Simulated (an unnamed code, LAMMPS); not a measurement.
# Glassy B2O3 (100 atoms) in motion

Wanted: a short trajectory of glassy B2O3 (100 atoms) with its pair distributions.

Calculated with the unnamed code; Kohn-Sham DFT, PBE, PAW (set soft_2), plane waves.

Measured values to set the calculation against. In-situ synchrotron X-ray diffraction of B2O3 glass under compression gave the average B-O distance from the total correlation function, which stays virtually unchanged from ambient pressure up to 5 GPa (“Nature of Structural Transformations in the B2O3 Glass under High   Pressure”, 2008, arxiv:0805.1828): nearest B–O distance 1.35 Å.

### Step 1. Set-up

The cell holds 100 atoms: 40 B and 60 O. Its edges and angles: a = 10.421 Å, b = 10.421 Å, c = 10.421 Å, α = 90.0°, β = 90.0°, γ = 90.0°. 100 atoms (40 B, 60 O) placed at random at 1.93 g/cm³, melted at 3000 K for 20 ps at fixed volume with the Buckingham and Coulomb pair potential of Guillot and Sator (Geochim. Cosmochim. Acta 71, 1249 (2007)) with the boron terms of Wang et al. (J. Non-Cryst. Solids 498, 294 (2018)). Quenched from 3000 K to 300 K at 100 K/ps and fixed volume, held 10 ps at zero pressure.

What the set-up can't give: The quench rate of 100 K/ps is many orders above laboratory rates, so the cell is likely richer in defects and strain than a real sample. The starting topology of bonds comes from the classical model. The Brillouin zone is sampled at Γ only, in a cell whose shortest periodic width is 10 Å.

### Step 2. Making the structure

A classical potential makes the cell.

This step: classical MD, Buckingham and Coulomb pair potential of Guillot and Sator (Geochim. Cosmochim. Acta 71, 1249 (2007)) with the boron terms of Wang et al. (J. Non-Cryst. Solids 498, 294 (2018)) (LAMMPS 22 Jul 2025 - Update 4).

The input, in.lmp:

```
# melt-quench of B40O60
units metal
atom_style charge
boundary p p p
region box block 0 10.6132 0 10.6132 0 10.6132
create_box 2 box
mass 1 10.8100   # B
mass 2 15.9990   # O
create_atoms 1 random 40 655784 NULL overlap 1.5 maxtry 2000
create_atoms 2 random 60 655791 NULL overlap 1.5 maxtry 2000
pair_style buck/coul/long 9.0
pair_coeff * * 0.0 1.0 0.0
pair_coeff 1 2 206941.81 0.124 35.0018   # B-O
pair_coeff 2 2 9022.79 0.265 85.0921   # O-O
pair_coeff 1 1 484.40 0.35 0.0   # B-B
set type 1 charge 1.4175
set type 2 charge -0.945
kspace_style pppm 1.0e-4
neigh_modify delay 0 every 1 check yes
thermo_style custom step time temp pe press density
thermo_modify norm yes
timestep 0.001
thermo 100
min_style cg
minimize 1e-4 1e-4 200 2000
reset_timestep 0
velocity all create 3000 655785 mom yes dist gaussian
fix lim all nve/limit 0.05
fix lan all langevin 3000 3000 0.1 655786 zero yes
thermo 500
run 1000 post no
unfix lim
unfix lan
thermo 3333
fix md all nvt temp 3000 3000 0.1
run 20000 post no
unfix md
thermo 2700
fix md all nvt temp 3000 300 0.1
run 27000 post no
unfix md
thermo 3333
fix md all npt temp 300 300 0.1 iso 0 0 1
run 10000 post no
unfix md
write_dump all custom glass.dump id type xs ys zs modify sort id
```

Launch:

```console
lmp -in in.lmp -log none -nocite
```

Numbers of over 12 decimals in the logs are rounded to 6 here.

The log of the run:

```text
LAMMPS (22 Jul 2025 - Update 4)
Created orthogonal box = (0 0 0) to (10.6132 10.6132 10.6132)
Created 40 atoms
Created 60 atoms
PPPM initialization ...
  G vector (1/distance) = 0.32803024
  grid = 9 9 9
  estimated relative force accuracy = 5.9885268e-05
   Step          Time           Temp          PotEng         Press         Density
         0   0              0              1.756931       1274995.3      1.9339949
       100   0.1            0             -11.625117     -19130.78       1.9339949
       108   0.108          0             -11.6449       -30434.764      1.9339949
[... 18 lines left out ...]
[... 2 lines left out ...]
   Step          Time           Temp          PotEng         Press         Density
[... 12 lines left out ...]
   Step          Time           Temp          PotEng         Press         Density
[... 1 line left out ...]
     49995   49.995         299.5402      -11.870286     -16801.287      2.0067136
     53328   53.328         314.38105     -11.865554      16288.071      2.0123755
     56661   56.661         306.7395      -11.866041      944.43081      2.0504738
     58000   58             302.06327     -11.871949      233.69234      2.042935
```

### Step 3. Single point at the start

The forces at the start show how far the geometry lies from a minimum of this functional.

The input, input.yaml:

```yaml
crystal:
  lattice:
    - [10.42109, 0.0, 0.0]
    - [0.0, 10.42109, 0.0]
    - [0.0, 0.0, 10.42109]
  atoms:
    - { symbol: B, position: [0.59662, 0.43243, 0.55905] }
    - { symbol: B, position: [0.42715, 0.39756, 0.74684] }
    - { symbol: B, position: [0.28226, 0.86615, 0.81363] }
    - { symbol: B, position: [0.27658, 0.59829, 0.79653] }
    - { symbol: B, position: [0.00058, 0.29422, 0.6669] }
    - { symbol: B, position: [0.3582, 0.8508, 0.1483] }
    - { symbol: B, position: [0.66294, 0.46516, 0.19362] }
    - { symbol: B, position: [0.82404, 0.32488, 0.49269] }
    - { symbol: B, position: [0.5105, 0.67154, 0.60443] }
    - { symbol: B, position: [0.93174, 0.06698, 0.23694] }
    - { symbol: B, position: [0.06455, 0.64865, 0.08961] }
    - { symbol: B, position: [0.55201, 0.74107, 0.86017] }
    - { symbol: B, position: [0.87694, 0.49078, 0.32399] }
    - { symbol: B, position: [0.24716, 0.23486, 0.61033] }
    - { symbol: B, position: [0.02658, 0.52601, 0.78725] }
    - { symbol: B, position: [0.77784, 0.84252, 0.0372] }
    - { symbol: B, position: [0.97196, 0.28265, 0.10933] }
    - { symbol: B, position: [0.48473, 0.63696, 0.08589] }
    - { symbol: B, position: [0.87266, 0.98686, 0.48054] }
    - { symbol: B, position: [0.84376, 0.70809, 0.45312] }
    - { symbol: B, position: [0.52188, 0.97143, 0.98012] }
    - { symbol: B, position: [0.12585, 0.05847, 0.89334] }
    - { symbol: B, position: [0.34008, 0.37997, 0.41579] }
    - { symbol: B, position: [0.2794, 0.75642, 0.48779] }
    - { symbol: B, position: [0.66079, 0.04064, 0.62684] }
    - { symbol: B, position: [0.41244, 0.03045, 0.6495] }
    - { symbol: B, position: [0.51415, 0.03252, 0.35011] }
    - { symbol: B, position: [0.26343, 0.1007, 0.33511] }
    - { symbol: B, position: [0.22317, 0.28781, 0.155] }
    - { symbol: B, position: [0.90673, 0.74248, 0.70997] }
    - { symbol: B, position: [0.79676, 0.35998, 0.93219] }
    - { symbol: B, position: [0.30118, 0.25661, 0.93199] }
    - { symbol: B, position: [0.69227, 0.84737, 0.28948] }
    - { symbol: B, position: [0.89587, 0.96568, 0.85598] }
    - { symbol: B, position: [0.6385, 0.16083, 0.86663] }
    - { symbol: B, position: [0.21108, 0.57697, 0.3039] }
    - { symbol: B, position: [0.56912, 0.28332, 0.32642] }
    - { symbol: B, position: [0.10789, 0.88349, 0.14907] }
    - { symbol: B, position: [0.83723, 0.5993, 0.97726] }
    - { symbol: B, position: [0.12085, 0.96282, 0.49852] }
    - { symbol: O, position: [0.13907, 0.60097, 0.1879] }
    - { symbol: O, position: [0.31158, 0.29562, 0.05743] }
    - { symbol: O, position: [0.89512, 0.37824, 0.39552] }
    - { symbol: O, position: [0.31854, 0.12434, 0.62446] }
    - { symbol: O, position: [0.78149, 0.49149, 0.92567] }
    - { symbol: O, position: [0.98795, 0.40645, 0.74055] }
    - { symbol: O, position: [0.56677, 0.86401, 0.90817] }
    - { symbol: O, position: [0.38176, 0.04097, 0.35119] }
    - { symbol: O, position: [0.9046, 0.60757, 0.38523] }
    - { symbol: O, position: [0.86766, 0.72471, 0.5813] }
    - { symbol: O, position: [0.57128, 0.55635, 0.15156] }
    - { symbol: O, position: [0.28504, 0.7347, 0.80178] }
    - { symbol: O, position: [0.06678, 0.78373, 0.07197] }
    - { symbol: O, position: [0.26522, 0.46164, 0.33577] }
    - { symbol: O, position: [0.12224, 0.24113, 0.65737] }
    - { symbol: O, position: [0.43248, 0.93617, 0.07446] }
    - { symbol: O, position: [0.55055, 0.09524, 0.94537] }
    - { symbol: O, position: [0.6301, 0.33955, 0.22056] }
    - { symbol: O, position: [0.67502, 0.09986, 0.74789] }
    - { symbol: O, position: [0.57657, 0.15272, 0.35675] }
    - { symbol: O, position: [0.78725, 0.49736, 0.22536] }
    - { symbol: O, position: [0.50548, 0.65, 0.9515] }
    - { symbol: O, position: [0.90335, 0.31728, 0.00052] }
    - { symbol: O, position: [0.58011, 0.91986, 0.32525] }
    - { symbol: O, position: [0.55718, 0.71995, 0.72624] }
    - { symbol: O, position: [0.52262, 0.37536, 0.65869] }
    - { symbol: O, position: [0.20686, 0.86039, 0.52806] }
    - { symbol: O, position: [0.6972, 0.36042, 0.50555] }
    - { symbol: O, position: [0.16514, 0.06217, 0.41784] }
    - { symbol: O, position: [0.89787, 0.86564, 0.76759] }
    - { symbol: O, position: [0.82006, 0.94709, 0.96751] }
    - { symbol: O, position: [0.99225, 0.05785, 0.86759] }
    - { symbol: O, position: [0.89483, 0.26365, 0.59012] }
    - { symbol: O, position: [0.87363, 0.02295, 0.35059] }
    - { symbol: O, position: [0.0235, 0.98693, 0.1791] }
    - { symbol: O, position: [0.24992, 0.20833, 0.25845] }
    - { symbol: O, position: [0.53355, 0.02528, 0.59302] }
    - { symbol: O, position: [0.39886, 0.72134, 0.14466] }
    [... 16 atom lines left out ...]
    - { symbol: O, position: [0.36523, 0.51739, 0.74369] }
    - { symbol: O, position: [0.15602, 0.54958, 0.8161] }
    - { symbol: O, position: [0.46478, 0.35479, 0.38186] }
    - { symbol: O, position: [0.73203, 0.84889, 0.16397] }
    - { symbol: O, position: [0.40055, 0.7227, 0.54704] }
    - { symbol: O, position: [0.9623, 0.5893, 0.03142] }
kpoints:
  mp_grid: { grid: [1, 1, 1] }
hamiltonian:
  xc: pbe
scf:
  occupations: { method: fixed }
output:
  forces: true
```

Launch:

```console
dft run input.yaml --threads 4 --pin off --max-ram 8192MiB --backend cpu --events-out ev --progress --plain --runs-dir out
```

The log of the run:

```text
Engine: dft, aarch64-unknown-linux-gnu
Pseudopotentials: kind: paw
Pseudopotential: B, paw, valence charge 3, recommended cutoff 420 eV (normal), B.paw
Pseudopotential: O, paw, valence charge 6, recommended cutoff 420 eV (normal), O.paw
[... 5 lines on functional and potentials left out ...]
Crystal: 100 atoms, lattice volume = 1131.721 Å³
Basis set: ecut = 420 eV, 22119 PW (Γ), exchange–correlation on 144×144×144 points (8 copies of the dense FFT grid, shifted against one another)
Bands: 340, of which v1, the nominal top of the filled ones, is band 240 counted from 1 (239 counted from 0)
Symmetry: 1 space group operations
Space group: P1 (ITA 1), of the structure as read, at distance tolerance 1.0e-4 Å
k-points: 1
[... 5 lines on functional and potentials left out ...]
Initial density: superposition of atomic densities (neutral atoms: chi_scale 0, normalization atom), corrected by the library's trained network
Initial wavefunctions: pseudopotential atomic-orbital guess
Functional: x = pbe(κ = 0.804, μ = 0.219515), c = pbe(β = 0.066725)
SCF iter   1: F=—  HF=-40353.122316 eV  |F-HF|=—  |Δ(HF+E_count)|=         —  Δρ=4.17e-3  dr2=1.56e-1  ethr=1.77e-3  ⟨swp⟩=5.0  Hψ=1083  notcnv=0  defer=96
preconditioner: auto → Resta (q_TF=auto, 2.365 Å⁻¹)  ε∞=3.1  [insulator: Δε(μ)=4.636 eV  Ē_g=16.795 eV  n_scr=250 (ndim 8)  ℏωp=24.2 eV  f_vac=0.163  ε∞_Penn≈3.1]
SCF iter   2: F=—  HF=-40353.128231 eV  |F-HF|=—  |Δ(HF+E_count)|=   5.92e-3  Δρ=1.96e-3  dr2=2.48e-2  ethr=3.25e-5  ⟨swp⟩=3.0  Hψ=514  notcnv=0  defer=98
SCF iter   3: F=—  HF=-40353.137558 eV  |F-HF|=—  |Δ(HF+E_count)|=   9.33e-3  Δρ=7.47e-4  dr2=5.84e-3  ethr=5.16e-6  ⟨swp⟩=3.0  Hψ=428  notcnv=0  defer=70
automatic band count: iteration 3 solves 312 bands in place of 340: the levels show a gap, and the empty bands left out lie too high to hold charge; the band table lists the bands solved (type scf.n_extra_bands for more)
SCF iter   4: F=—  HF=-40353.138669 eV  |F-HF|=—  |Δ(HF+E_count)|=   1.11e-3  Δρ=1.83e-4  dr2=3.59e-4  ethr=1.22e-6  ⟨swp⟩=2.0  Hψ=418  notcnv=0  defer=70
SCF iter   5: F=—  HF=-40353.138780 eV  |F-HF|=—  |Δ(HF+E_count)|=   1.11e-4  Δρ=8.43e-5  dr2=6.04e-5  ethr=7.48e-8  ⟨swp⟩=2.0  Hψ=470  notcnv=0  defer=70
SCF iter   6: F=—  HF=-40353.140467 eV  |F-HF|=—  |Δ(HF+E_count)|=   1.69e-3  Δρ=2.57e-5  dr2=6.15e-6  ethr=1.26e-8  ⟨swp⟩=2.0  Hψ=494  notcnv=0  defer=70
SCF iter   7: F=—  HF=-40353.140471 eV  |F-HF|=—  |Δ(HF+E_count)|=   4.19e-6  Δρ=1.09e-5  dr2=1.10e-6  ethr=1.28e-9  ⟨swp⟩=2.0  Hψ=469  notcnv=0  defer=70
SCF iter   8: F=—  HF=-40353.140472 eV  |F-HF|=—  |Δ(HF+E_count)|=   2.38e-7  Δρ=3.40e-6  dr2=1.10e-7  ethr=2.29e-10  ⟨swp⟩=2.0  Hψ=483  notcnv=0  defer=70
SCF iter   9: F=-40353.140472 eV  HF=-40353.140472 eV  |F-HF|=7.22e-9  |Δ(HF+E_count)|=   8.67e-8  Δρ=9.23e-7  dr2=1.02e-8  ethr=2.08e-11  ⟨swp⟩=3.0  Hψ=796  notcnv=0
SCF 1 converged in 9 iterations: F = -40353.140472 eV  dr2 = 1.02e-8
  greatest PAW one-centre occupation: 0.861 electrons in one spin orbital (limit 2), on the O atom at site 41 (counted from 0), in its partial waves of l = 0
SCF converged after 9 iterations
Free energy (F): -40353.140472 eV
Harris-Foulkes:  -40353.140472 eV  (|F-HF|=7.22e-9)
Internal energy: -40353.140472 eV  (E = F + TS)
E sigma→0 (E₀):  -40353.140472 eV
Fermi energy:    1.680715 eV
--- Per-component energies (eV) ---
  E_band       = -2940.622303
  E_kinetic    = 12418.886158
  E_local      = -33073.746578  (includes V_loc(G=0)·N_el)
  E_nonlocal   = 3346.308465
  E_hartree    = 11865.871960
  E_xc         = -5619.340079
  E_vxc        = -7050.085737  (∫ρ·V_xc dr)
  E_paw        = -12683.333906  (= ΣΔE_a)
  E_vpaw       = -2313.884894  (= ΣTr[D̂ρ^β])
  E_aug_tail   = 0.153825  (compensation charges beyond the density's cutoff)
  E_ewald      = -16607.940316
  E_smearing   = -0.000000  (= −TS)
  E_closure    = 0.000000  (closes the sum)
  Σ components = -40353.140472   (vs F -40353.140472, Δ=0.00e0)
--- Forces (eV/Å), atoms counted from 1 ---
  atom   1  B     -0.42144565     1.66300843     2.08537963
  atom   2  B     -1.46276104     0.78632804     0.09104441
  atom   3  B     -0.64801984     1.91082276    -1.41585844
  atom   4  B     -1.41309170     1.30909875    -0.78971516
  atom   5  B      0.92967536     1.73695973    -1.04655912
  atom   6  B     -0.14286539    -0.67569794    -2.46297633
  atom   7  B     -1.06762866     0.51858173     0.61953103
  atom   8  B      1.58683328     1.44624795     1.27493972
  atom   9  B     -0.46112598    -0.29996827     1.54155960
  atom  10  B      1.29197113     0.50483042     0.53366320
  atom  11  B     -1.23225951     1.91633267     1.36727761
  atom  12  B     -1.80716947    -0.12535465     0.04802629
  atom  13  B     -2.76389066     0.98139374     2.05531758
  atom  14  B     -0.43249215    -0.67016887    -0.98459594
[...]
atom  99  O     -0.58668410     0.37515087    -0.59926251
  atom 100  O      0.35313060    -1.16053409     0.00612140
  max |Σ_I F_I| component: 1.76e-5 eV/Å
```

Run time: 6.8 s. Hardware: 4 threads of Arm Neoverse V2, shared host; peak memory 1.2 GiB; 26 s of CPU time.

The run gave:

| Item | Value |
| --- | --- |
| free energy | -40353.1405 eV |
| free energy per atom | -403.5314 eV/atom |
| SCF cycles | 9 |
| r.m.s. force component | 0.901 eV/Å |
| longest force | 3.581 eV/Å |
| Fermi energy | 1.681 eV |

The r.m.s. force component of 0.90 eV/Å sets the starting point.

Length of the force by element:

| element | coordination | atoms | mean length of the force (eV/Å) | spread | least | most |
| --- | --- | --- | --- | --- | --- | --- |
| B | all | 40 | 1.97 | 0.678 | 0.418 | 3.58 |
| O | all | 60 | 0.992 | 0.430 | 0.173 | 2.09 |

[end of part 1 of 3]

[Logs are printed without paths, hosts, clocks, repeated set-up lines and the standing remarks that a program may print on its own settings, such as how far it seeks lower states.]

[Hosts, paths, dates, database ids (printed as entryN), source tags and the programs' standing remarks are cut or masked in the printed files.]
